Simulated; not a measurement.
# Bands by layer and vacuum level of trilayer H-MoTe2

Aim: the bands that angle-resolved photoemission would see on trilayer H-MoTe2, and the vacuum level. Spin–orbit coupling is left out of the bands unless a step names it.

Main program and level: unnamed code; DFT, PBEsol, plane-wave PAW, default files, scalar-relativistic.

## (1) The starting structure

The cell holds 9 atoms: 6 Te and 3 Mo. Its edges and angles: a = 3.518 Å, b = 3.518 Å, c = 32.579 Å, α = 90.0°, β = 90.0°, γ = 120.0°. It derives from Te2Mo. How the cell was made: sheets cut from a layered crystal; 3 sheets; fields of 0 to 0.4 V/Å follow. Regions: L1, 1 atom (1 Te); L2, 1 atom (1 Mo); L3, 1 atom (1 Te); mid, 1 atom (1 Mo); rest, 5 atoms (4 Te and 1 Mo). Vacuum lies along c.

## (2) Relaxation

Levels and vacuum steps follow bond lengths, so the atoms are relaxed first. A dispersion term is on, which sets the spacing of the sheets.

The input, input.yaml:

```yaml
crystal:
  lattice:
    - [3.5182, 0.0, 0.0]
    - [-1.7591, 3.046850576, 0.0]
    - [0.0, 0.0, 32.5787888]
  atoms:
    - { symbol: Te, position: [0.666666667, 0.333333333, 0.769788863] }
    - { symbol: Mo, position: [0.333333333, 0.666666667, 0.714458556] }
    - { symbol: Te, position: [0.666666667, 0.333333333, 0.659128249] }
    - { symbol: Te, position: [0.333333333, 0.666666667, 0.555330307] }
    - { symbol: Mo, position: [0.666666667, 0.333333333, 0.5] }
    - { symbol: Te, position: [0.333333333, 0.666666667, 0.444669693] }
    - { symbol: Te, position: [0.666666667, 0.333333333, 0.340871751] }
    - { symbol: Mo, position: [0.333333333, 0.666666667, 0.285541444] }
    - { symbol: Te, position: [0.666666667, 0.333333333, 0.230211137] }
kpoints:
  mp_grid: { grid: [6, 6, 1] }
scf:
  occupations: { method: fermi_dirac, width: 0.02 }
  n_extra_bands: 9
hamiltonian:
  xc: pbesol
  pseudopotentials: { kind: paw }
  dispersion: d3bj
output:
  forces: true
  write_potential: true
  volumetric_format: []
relax:
  f_tol: 0.03
  max_steps: 45
```

Started as:

```bash
> dft run input.yaml --threads 4 --pin off --max-ram 11264MiB --backend cpu --events-out ev --progress --plain --runs-dir out
```

Numbers of over 12 decimals in the logs are rounded to 6 here.

The log of the run:

```text
scf.n_extra_bands = 9 over 69 filled bands (N_el = 138.0): the run solves 78 bands
Engine: dft, x86_64-unknown-linux-gnu
Pseudopotentials: kind: paw
Pseudopotential: Te, paw, valence charge 16, recommended cutoff 420 eV (normal), Te.paw
Pseudopotential: Mo, paw, valence charge 14, recommended cutoff 420 eV (normal), Mo.paw
Functional definition: PBEsol
  exchange = pbesol_x
  correlation = pbesol_c
Crystal: 9 atoms, lattice volume = 349.226 Å³
Basis set: ecut = 420 eV, 6787 PW (Γ), exchange–correlation on 48×48×450 points (8 copies of the dense FFT grid, shifted against one another)
Bands: 78, of which v1, the nominal top of the filled ones, is band 69 counted from 1 (68 counted from 0)
Symmetry: 12 space group operations
Space group: P-6m2 (ITA 187), of the structure as read, at distance tolerance 7.0e-5 Å
k-points: 7 of 36 (time reversal used)
Non-local potential: Te, projectors of the file, l = 0: 2, l = 1: 2, l = 2: 2, l = 3: 2
Non-local potential: Mo, projectors of the file, l = 0: 3, l = 1: 2, l = 2: 2, l = 3: 1
PAW form: soft (Blöchl's): semilocal exchange-correlation on the pseudo side does not see the compensation charge
PAW frozen core: Te, regenerated for the run's functional, and the local potential with it (the file was generated under x = pbe(κ = 0.804, μ = 0.219515), c = pbe(β = 0.066725))
PAW frozen core: Mo, regenerated for the run's functional, and the local potential with it (the file was generated under x = pbe(κ = 0.804, μ = 0.219515), c = pbe(β = 0.066725))
PAW one-centre angular grid: Te, 590 points (default); XC on 64 Gauss nodes
PAW one-centre angular grid: Mo, 590 points (default); XC on 64 Gauss nodes
Initial density: superposition of atomic densities (neutral atoms: chi_scale 0, normalization atom), corrected by the library's trained network
Initial wavefunctions: pseudopotential atomic-orbital guess
Functional: x = pbesol(κ = 0.804, μ = 0.123457), c = pbesol(β = 0.046)
SCF iter   1: F=—  HF=-56108.082822 eV  |F-HF|=—  |Δ(HF+E_count)|=         —  Δρ=4.50e-3  dr2=1.21e-1  ethr=1.77e-3  ⟨swp⟩=9.0  Hψ=2245  notcnv=0
preconditioner: auto → Resta (q_TF=auto, 2.337 Å⁻¹)  ε∞=6.2  [insulator: Δε(μ)=0.895 eV  Ē_g=6.428 eV  σ=0.020 eV  W_gap=1.00  n_scr=90 (ndim 8)  ℏωp=14.6 eV  f_vac=0.359  D(μ)=0.00/eV (n_scr^D=0)  ε∞_Penn≈6.2  vacuum switching on, ρ_ref=3.0e-3 e/Å³]
SCF iter   2: F=—  HF=-56108.077849 eV  |F-HF|=—  |Δ(HF+E_count)|=   4.97e-3  Δρ=2.38e-3  dr2=2.81e-2  ethr=8.79e-5  ⟨swp⟩=3.0  Hψ=876  notcnv=0  defer=17
SCF iter   3: F=—  HF=-56108.078290 eV  |F-HF|=—  |Δ(HF+E_count)|=   4.41e-4  Δρ=1.47e-3  dr2=4.76e-3  ethr=2.03e-5  ⟨swp⟩=2.3  Hψ=721  notcnv=0  defer=17
SCF iter   4: F=—  HF=-56108.079981 eV  |F-HF|=—  |Δ(HF+E_count)|=   1.69e-3  Δρ=6.58e-4  dr2=3.18e-3  ethr=3.45e-6  ⟨swp⟩=2.7  Hψ=810  notcnv=0  defer=17
SCF iter   5: F=—  HF=-56108.079990 eV  |F-HF|=—  |Δ(HF+E_count)|=   8.29e-6  Δρ=1.45e-4  dr2=1.45e-4  ethr=2.31e-6  ⟨swp⟩=2.0  Hψ=650  notcnv=0  defer=17
SCF iter   6: F=—  HF=-56108.080048 eV  |F-HF|=—  |Δ(HF+E_count)|=   5.81e-5  Δρ=7.81e-5  dr2=6.05e-5  ethr=1.05e-7  ⟨swp⟩=2.4  Hψ=720  notcnv=0  defer=17
SCF iter   7: F=—  HF=-56108.080054 eV  |F-HF|=—  |Δ(HF+E_count)|=   6.17e-6  Δρ=5.30e-5  dr2=3.34e-5  ethr=4.38e-8  ⟨swp⟩=2.0  Hψ=676  notcnv=0  defer=17
SCF iter   8: F=-56108.080053 eV  HF=-56108.080055 eV  |F-HF|=2.20e-6  |Δ(HF+E_count)|=   1.43e-6  Δρ=2.06e-5  dr2=5.46e-6  ethr=1.63e-8  ⟨swp⟩=11.6  Hψ=4467  notcnv=0
SCF 1 converged in 8 iterations: F = -56108.080053 eV  dr2 = 5.46e-6
  Residual-converged pass: ⟨swp⟩=1.3  Hψ=576  notcnv=0  max |occ|·‖R‖ = 7.0e-9 eV (tolerance 1.0e-8 eV)  dr2=5.46e-6  dr2_onsite=7.21e-8  max |Δocc| = 1.2e-20
  greatest PAW one-centre occupation: 0.999 electrons in one spin orbital (limit 2), on the Mo atom at site 4 (counted from 0), in its partial waves of l = 0
relax step   1: F+E_penalty+E_count = -56108.08005303 eV  Δ(F+E_penalty+E_count) = +0.000e0 eV  max|allowed force component| = 2.478e-1 eV/Å  Δτ_max = 0.0000 Å  (8 SCF iters, dr2 threshold 2.25e-5 eV, accepted)
Initial density: handed on by an earlier stage of this run
Initial wavefunctions: those handed on with the density
iter 1 solved again at ethr=1.77e-4 eV; its pass at ethr=3.10e-3 eV (dr2=2.45e-1 eV) is discarded
SCF iter   1: F=—  HF=-56108.192875 eV  |F-HF|=—  |Δ(HF+E_count)|=         —  Δρ=9.20e-3  dr2=2.50e-1  ethr=1.77e-4  ⟨swp⟩=2.0  Hψ=2131  notcnv=0  defer=15
preconditioner: auto → Resta (q_TF=auto, 2.337 Å⁻¹)  ε∞=6.1  [insulator: Δε(μ)=0.795 eV  Ē_g=6.484 eV  σ=0.020 eV  W_gap=1.00  n_scr=90 (ndim 8)  ℏωp=14.6 eV  f_vac=0.371  D(μ)=0.00/eV (n_scr^D=0)  ε∞_Penn≈6.1  vacuum switching on, ρ_ref=3.0e-3 e/Å³]
SCF iter   2: F=—  HF=-56108.145050 eV  |F-HF|=—  |Δ(HF+E_count)|=   4.78e-2  Δρ=4.92e-3  dr2=6.06e-2  ethr=1.77e-4  ⟨swp⟩=2.1  Hψ=691  notcnv=0  defer=15
SCF iter   3: F=—  HF=-56108.134265 eV  |F-HF|=—  |Δ(HF+E_count)|=   1.08e-2  Δρ=2.02e-3  dr2=4.16e-2  ethr=4.39e-5  ⟨swp⟩=3.1  Hψ=871  notcnv=0  defer=15
SCF iter   4: F=—  HF=-56108.130605 eV  |F-HF|=—  |Δ(HF+E_count)|=   3.66e-3  Δρ=5.77e-4  dr2=2.57e-3  ethr=3.01e-5  ⟨swp⟩=2.3  Hψ=705  notcnv=0  defer=15
SCF iter   5: F=—  HF=-56108.130414 eV  |F-HF|=—  |Δ(HF+E_count)|=   1.91e-4  Δρ=2.45e-4  dr2=5.97e-4  ethr=1.86e-6  ⟨swp⟩=2.0  Hψ=724  notcnv=0  defer=15
SCF iter   6: F=—  HF=-56108.130393 eV  |F-HF|=—  |Δ(HF+E_count)|=   2.10e-5  Δρ=8.58e-5  dr2=7.46e-5  ethr=4.33e-7  ⟨swp⟩=2.0  Hψ=677  notcnv=0  defer=15
SCF iter   7: F=—  HF=-56108.130409 eV  |F-HF|=—  |Δ(HF+E_count)|=   1.69e-5  Δρ=9.57e-5  dr2=1.20e-4  ethr=5.40e-8  ⟨swp⟩=2.9  Hψ=722  notcnv=0  defer=15
SCF iter   8: F=—  HF=-56108.130401 eV  |F-HF|=—  |Δ(HF+E_count)|=   8.46e-6  Δρ=2.32e-5  dr2=6.96e-6  ethr=5.40e-8  ⟨swp⟩=2.0  Hψ=666  notcnv=0  defer=15
SCF iter   9: F=-56108.130402 eV  HF=-56108.130402 eV  |F-HF|=1.16e-7  |Δ(HF+E_count)|=   1.06e-6  Δρ=9.13e-6  dr2=7.94e-7  ethr=2.78e-9  ⟨swp⟩=11.9  Hψ=4058  notcnv=0
SCF 2 converged in 9 iterations: F = -56108.130402 eV  dr2 = 7.94e-7
  greatest PAW one-centre occupation: 0.999 electrons in one spin orbital (limit 2), on the Mo atom at site 7 (counted from 0), in its partial waves of l = 0
relax step   2: F+E_penalty+E_count = -56108.13040190 eV  Δ(F+E_penalty+E_count) = -5.035e-2 eV  max|allowed force component| = 3.428e-1 eV/Å  Δτ_max = 0.1904 Å  (9 SCF iters, dr2 threshold 3.84e-6 eV, accepted)
SCF iter   1: F=—  HF=-56108.275670 eV  |F-HF|=—  |Δ(HF+E_count)|=         —  Δρ=1.05e-2  dr2=3.54e-1  ethr=2.22e-3  ⟨swp⟩=6.0  Hψ=1422  notcnv=0
preconditioner: auto → Resta (q_TF=auto, 2.337 Å⁻¹)  ε∞=6.1  [insulator: Δε(μ)=0.596 eV  Ē_g=6.484 eV  σ=0.020 eV  W_gap=1.00  n_scr=90 (ndim 8)  ℏωp=14.6 eV  f_vac=0.379  D(μ)=0.00/eV (n_scr^D=0)  ε∞_Penn≈6.1  vacuum switching on, ρ_ref=3.0e-3 e/Å³]
SCF iter   2: F=—  HF=-56108.211577 eV  |F-HF|=—  |Δ(HF+E_count)|=   6.41e-2  Δρ=5.58e-3  dr2=1.01e-1  ethr=2.57e-4  ⟨swp⟩=2.1  Hψ=734  notcnv=0  defer=15
SCF iter   3: F=—  HF=-56108.196164 eV  |F-HF|=—  |Δ(HF+E_count)|=   1.54e-2  Δρ=2.93e-3  dr2=4.71e-2  ethr=7.34e-5  ⟨swp⟩=3.0  Hψ=853  notcnv=0  defer=16
SCF iter   4: F=—  HF=-56108.191794 eV  |F-HF|=—  |Δ(HF+E_count)|=   4.37e-3  Δρ=9.67e-4  dr2=9.54e-3  ethr=3.41e-5  ⟨swp⟩=2.4  Hψ=711  notcnv=0  defer=16
SCF iter   5: F=—  HF=-56108.190961 eV  |F-HF|=—  |Δ(HF+E_count)|=   8.33e-4  Δρ=3.34e-4  dr2=9.39e-4  ethr=6.92e-6  ⟨swp⟩=2.0  Hψ=694  notcnv=0  defer=16
SCF iter   6: F=—  HF=-56108.190883 eV  |F-HF|=—  |Δ(HF+E_count)|=   7.88e-5  Δρ=1.56e-4  dr2=2.69e-4  ethr=6.80e-7  ⟨swp⟩=2.6  Hψ=749  notcnv=0  defer=15
SCF iter   7: F=—  HF=-56108.190866 eV  |F-HF|=—  |Δ(HF+E_count)|=   1.63e-5  Δρ=6.07e-5  dr2=3.32e-5  ethr=1.95e-7  ⟨swp⟩=2.0  Hψ=683  notcnv=0  defer=15
SCF iter   8: F=—  HF=-56108.190869 eV  |F-HF|=—  |Δ(HF+E_count)|=   2.68e-6  Δρ=2.27e-5  dr2=7.59e-6  ethr=5.32e-9  ⟨swp⟩=11.9  Hψ=4882  notcnv=0
SCF iter   9: F=-56108.190870 eV  HF=-56108.190870 eV  |F-HF|=7.32e-8  |Δ(HF+E_count)|=   1.24e-6  Δρ=7.03e-6  dr2=9.63e-7  ethr=5.32e-9  ⟨swp⟩=11.1  Hψ=4064  notcnv=0
SCF 3 converged in 9 iterations: F = -56108.190870 eV  dr2 = 9.63e-7
relax step   3: F+E_penalty+E_count = -56108.19087016 eV  Δ(F+E_penalty+E_count) = -6.047e-2 eV  max|allowed force component| = 1.081e-1 eV/Å  Δτ_max = 0.1943 Å  (9 SCF iters, dr2 threshold 7.34e-6 eV, accepted)
[...]
relax step   4: F+E_penalty+E_count = -56108.19743305 eV  Δ(F+E_penalty+E_count) = -6.563e-3 eV  max|allowed force component| = 2.708e-2 eV/Å  Δτ_max = 0.0749 Å  (9 SCF iters, dr2 threshold 1.16e-6 eV, accepted)
iter 1 solved again at ethr=2.49e-10 eV; its pass at ethr=3.10e-3 eV (dr2=3.43e-7 eV) is discarded
SCF iter   1: F=—  HF=-56108.197421 eV  |F-HF|=—  |Δ(HF+E_count)|=         —  Δρ=4.58e-6  dr2=3.42e-7  ethr=2.49e-10  ⟨swp⟩=1.0  Hψ=1344  notcnv=0  defer=13
preconditioner: auto → Resta (q_TF=auto, 2.337 Å⁻¹)  ε∞=6.1  [insulator: Δε(μ)=0.482 eV  Ē_g=6.494 eV  σ=0.020 eV  W_gap=1.00  n_scr=90 (ndim 8)  ℏωp=14.6 eV  f_vac=0.383  D(μ)=0.00/eV (n_scr^D=0)  ε∞_Penn≈6.1  vacuum switching on, ρ_ref=3.1e-3 e/Å³]
SCF iter   2: F=—  HF=-56108.197433 eV  |F-HF|=—  |Δ(HF+E_count)|=   1.25e-5  Δρ=3.41e-6  dr2=1.56e-7  ethr=2.48e-10  ⟨swp⟩=2.0  Hψ=630  notcnv=0  defer=13
SCF iter   3: F=—  HF=-56108.197433 eV  |F-HF|=—  |Δ(HF+E_count)|=   2.36e-8  Δρ=2.51e-6  dr2=1.16e-7  ethr=7.25e-11  ⟨swp⟩=9.9  Hψ=3539  notcnv=0
SCF iter   4: F=-56108.197433 eV  HF=-56108.197433 eV  |F-HF|=2.27e-8  |Δ(HF+E_count)|=   4.57e-8  Δρ=1.09e-6  dr2=2.66e-8  ethr=7.25e-11  ⟨swp⟩=10.0  Hψ=3359  notcnv=0
SCF 5 converged in 4 iterations: F = -56108.197433 eV  dr2 = 2.66e-8
relax step   5: F+E_penalty+E_count = -56108.19743319 eV  Δ(F+E_penalty+E_count) = -1.416e-7 eV  max|allowed force component| = 2.707e-2 eV/Å  Δτ_max = 0.0000 Å  (4 SCF iters, accepted)
NSCF: frozen V_eff on 7 k-points
the band table was solved once a step of the walk had ended and its energy, with any forces and stress, was formed, with the checks that follow a solve (2442 applications of the Hamiltonian). They found nothing against the state; the energy, forces and stress were not computed again (output.eigenvalues in the input reference)
WARN: The output density's exchange-correlation potential varies sharply where the density is thin. Do not read a vacuum level from v_tot or v_xc, or from such a field of the output density. On a cell that repeats whose density bears no net charge and no dipole along the vacuum's axis use v_es (v_loc + v_h of the components); under efield.dipole_correction with no amplitude use v_es + v_field, which holds any externa [...]
SCF converged after 4 iterations
Free energy (F): -56108.197433 eV
Harris-Foulkes:  -56108.197433 eV  (|F-HF|=2.27e-8)
Internal energy: -56108.197433 eV  (E = F + TS)
E sigma→0 (E₀):  -56108.197433 eV
Entropy (-TS):   -0.000000 eV (-0.000 meV/atom)
Fermi energy:    6.837228 eV
--- Per-component energies (eV) ---
  E_band       = -2574.423402
  E_kinetic    = 2419.095854
  E_local      = -152615.597612  (includes V_loc(G=0)·N_el)
  E_nonlocal   = -1408.533188
  E_hartree    = 76534.200985
  E_xc         = -1291.926195
  E_vxc        = -1316.445554  (∫ρ·V_xc dr)
  E_paw        = -36943.119173  (= ΣΔE_a)
  E_vpaw       = -2721.393457  (= ΣTr[D̂ρ^β])
  E_aug_tail   = -0.000856  (compensation charges beyond the density's cutoff)
  E_ewald      = 57199.096152
  E_disp       = -4.290187  (pairwise vdW)
  E_core_change = 2.876789  (= ΣΔE_core)
  E_smearing   = -0.000000  (= −TS)
  E_closure    = -0.000000  (closes the sum)
  Σ components = -56108.197433   (vs F -56108.197433, Δ=0.00e0)
--- Forces (eV/Å), atoms counted from 1 ---
  atom   1  Te     0.00000000    -0.00000000     0.01349966
  atom   2  Mo    -0.00000000     0.00000000    -0.00377691
  atom   3  Te     0.00000000    -0.00000000    -0.01861613
  atom   4  Te    -0.00000000     0.00000000     0.02707269
  atom   5  Mo    -0.00000000    -0.00000000    -0.00000000
  atom   6  Te     0.00000000     0.00000000    -0.02707269
  atom   7  Te     0.00000000    -0.00000000     0.01861613
  atom   8  Mo    -0.00000000     0.00000000     0.00377691
  atom   9  Te     0.00000000    -0.00000000    -0.01349966
  max |Σ_I F_I| component: 4.63e-18 eV/Å
--- Band table (eV; the first three rows and the last of 7) ---
  k-point 0: bands = [... 65 lower, 5.2209, 5.4067, 6.5568, 6.6137, 9.0532, 9.0532, 9.1193, 9.1193, ... 5 higher]
  k-point 1: bands = [... 65 lower, 5.4140, 5.4301, 5.8865, 6.0687, 8.1249, 8.1946, 8.3027, 8.3431, ... 5 higher]
  k-point 2: bands = [... 65 lower, 5.1634, 5.2206, 5.3479, 5.4233, 7.4451, 7.6516, 7.6657, 7.8201, ... 5 higher]
  k-point 6: bands = [... 65 lower, 4.4937, 5.8538, 5.9920, 6.1366, 7.1565, 7.1666, 7.1721, 7.4016, ... 5 higher]
--- Relaxed structure (5 steps of the walk, 5 accepted, 0 SCFs on fresh bases) ---
  F+E_penalty+E_count = -56108.19743319 eV   max|allowed force component| = 2.707e-2 eV/Å
  atoms:
    - { symbol: Te, position: [0.666667, 0.333333, 0.757158] }
    - { symbol: Mo, position: [0.333333, 0.666667, 0.702439] }
    - { symbol: Te, position: [0.666667, 0.333333, 0.647591] }
    - { symbol: Te, position: [0.333333, 0.666667, 0.554693] }
    - { symbol: Mo, position: [0.666667, 0.333333, 0.500000] }
    - { symbol: Te, position: [0.333333, 0.666667, 0.445307] }
    - { symbol: Te, position: [0.666667, 0.333333, 0.352409] }
    - { symbol: Mo, position: [0.333333, 0.666667, 0.297561] }
    - { symbol: Te, position: [0.666667, 0.333333, 0.242842] }
```

Run time: 19 s. Hardware: 4 threads of Intel Xeon Platinum 8375C at 2.90GHz (Ice Lake), shared host; peak memory 1 GiB.

Relaxation path:

```tsv
step	energy less that of the first step (eV)	largest force component (eV/Å)
1	0.0000	0.2478
2	-0.0503	0.3428
3	-0.1108	0.1081
4	-0.1174	0.0271
5	-0.1174	0.0271
```

Forces are held to the 12 operations that the run works with; a distortion that breaks them can't arise in this run.

The atoms that moved most (Å):

```tsv
atom	dx	dy	dz	length
Te9	0.000	0.000	0.411	0.411
Te1	0.000	0.000	-0.411	0.411
Mo8	0.000	0.000	0.392	0.392
Mo2	0.000	0.000	-0.392	0.392
Te7	0.000	0.000	0.376	0.376
Te3	0.000	0.000	-0.376	0.376
Te6	0.000	0.000	0.021	0.021
Te4	0.000	0.000	-0.021	0.021
```

A gap read on the k-mesh alone can miss the band edges.

This step gave:

```
free energy                                                         : -56108.1974 eV
Fermi energy                                                        : 6.837 eV
symmetry operations                                                 : 12
gap on the k-mesh                                                   : 0.4824 eV
ionisation potential, upper face                                    : 4.413 eV
upper vacuum level less the lowest empty level (Kohn–Sham affinity) : 3.931 eV
ionisation potential, lower face                                    : 4.413 eV
```

The relaxation ends 13 meV an atom lower, with a largest force component of 0.027 eV/Å.

(Part 1 of 4 ends here.)

[Logs are printed without paths, hosts, clocks, repeated set-up lines and the standing remarks that a program may print on its own settings, such as how far it seeks lower states.]

[Hosts, paths, dates, database ids (printed as entryN), source tags and the programs' standing remarks are cut or masked in the printed files.]

[Maps of the electrostatic potential energy from the program leave out the sawtooth potential of an applied field or a dipole correction, so their vacuum need not be flat; work functions include it.]
